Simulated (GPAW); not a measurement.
```xyz
10
Lattice="-3.026 3.026 4.011 3.026 -3.026 4.011 3.026 3.026 -4.011" Properties=species:S:1:pos:R:3 pbc="T T T" subject="F K-edge XANES of KCrF3 (I4/mcm)" method="X-ray absorption from dipole matrix elements to empty bands, plane-wave PAW LDA+U (and 1 further level or step)" program="GPAW 26.7.0" settings_of_one_run="Hubbard u Cr: 3.7 eV, absorber element F, edge K, core hole FCH, cutoff 500 eV, 3×3×3 k-mesh, smearing width 0.02 eV, collinear spin, charge keyword 0 e, hole distance 5.865 Å, k mesh spectrum 4×4×4, empty bands 100, core width tabulated 0.2089 eV, starting moments 3 -3 0 0 0 0 0 0 0 0 μB" cost="6 runs, 9.9 min in all on 4 MPI ranks of Intel Xeon Platinum 8488C (Sapphire Rapids), shared host (the runs of this entry)" notes="The holes are only 5.9 Å apart, so the shape is probably not converged with cell size; no larger cell was run here. The mesh is coarse (0.37 Å⁻¹ between points), so small maxima may be mesh ripples. The structure is a published determination, not relaxed." absorber_and_edge="F K, atom 5 of the ground-state input (counted from 1)" surroundings="1 Cr at 1.99 Å and 1 Cr at 2.29 Å (linear, site symmetry m2m)" highest_intensity_below_16_ev="3.1 eV above the zero, height 2.45" photon_energy_of_the_zero_spin_polarised_hole_raw="679.9 eV (LDA puts this hole about 5 eV below PBE, itself good to a few eV)"
Cr    3.026    0.000    0.000
Cr    0.000    3.026    0.000
K     0.000    0.000    6.016
K     0.000    0.000    2.005
F     1.404    1.622    4.011
F     1.622   -1.404    4.011
F     1.622    1.404    0.000
F     1.404    4.430    0.000
F     3.026    0.000    2.005
F     0.000    3.026    2.005
```

[Logs are printed without paths, hosts, clocks, repeated set-up lines and the standing remarks that a program may print on its own settings, such as how far it seeks lower states.]

[Hosts, paths, dates, database ids (printed as entryN), source tags and the programs' standing remarks are cut or masked in the printed files.]

[Lists of maxima count a maximum above −3 eV only where it reaches 4 % of the highest in the window and stands out from its surroundings by 2 % of it (1.5 % where it reaches 55 %); shoulders and weaker maxima are passed over, and of the rest the first, up to two pre-edge ones and the few strongest are named.]
